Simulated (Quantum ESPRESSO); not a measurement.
Consider KMgF3, space group Pm-3m.

```xyz
5
Lattice="3.9082 0.0000 0.0000 0.0000 3.9082 0.0000 0.0000 0.0000 3.9082" Properties=species:S:1:pos:R:3 pbc="T T T"
K     1.9541    1.9541    1.9541
Mg    0.0000    0.0000    0.0000
F     1.9541    0.0000    0.0000
F     0.0000    1.9541    0.0000
F     0.0000    0.0000    1.9541
```

Level of theory: DFT LDA, scalar-relativistic, plane waves, GBRV ultrasoft pseudopotentials, in Quantum ESPRESSO 7.5. Settings: cutoff 55 Ry, 8×8×8 k-mesh, fixed occupations, acoustic sum rule “simple”.

Degenerate modes summed, no LO-TO term.

Question: What does the calculation give for the infrared spectrum?

5 atoms give 12 optical modes at Γ; symmetry groups them and decides which can show, and 3 distinct lines are stronger than 1 % of the strongest. The crystal has an inversion centre, so only odd (u) modes absorb infrared light. The infrared spectrum is led by the line at 518 cm⁻¹ (T1u), followed by 286 (T1u) and 156 (T1u).

Lines of the infrared spectrum (strongest = 100):

| position (cm⁻¹) | lines merged | label | IR intensity, relative |
| --- | --- | --- | --- |
| 156 | 3 | T1u | 44 |
| 186 | 3 | T2u | 0.0 |
| 286 | 3 | T1u | 69 |
| 518 | 3 | T1u | 100 |

Measured cost of this study's runs, whether or not they are used above (LDA, KMgF3, 5 atoms, k-mesh 8×8×8, cutoff 55 Ry), on shared hosts:

| program | run | hardware | wall time |
| --- | --- | --- | --- |
| Quantum ESPRESSO's pw.x | SCF | 4 MPI ranks of Intel Xeon Platinum 8259CL at 2.50GHz (Skylake/Cascade Lake) | 19 s |
| Quantum ESPRESSO's ph.x | phonons by linear response | 4 MPI ranks of Intel Xeon Platinum 8259CL at 2.50GHz (Skylake/Cascade Lake) | 10 min |
| Quantum ESPRESSO's dynmat.x | zone-centre modes, IR and Raman | 1 thread of Intel Xeon Platinum 8259CL at 2.50GHz (Skylake/Cascade Lake) | 0.61 s |

Each time is that of one step. Some steps read the files of earlier runs, which need not all be listed here.

[Host names and launcher messages were left out of these logs when they were recorded.]

[Logs are printed without paths, hosts, clocks, repeated set-up lines and the standing remarks that a program may print on its own settings, such as how far it seeks lower states.]

[Hosts, paths, dates, database ids (printed as entryN), source tags and the programs' standing remarks are cut or masked in the printed files.]
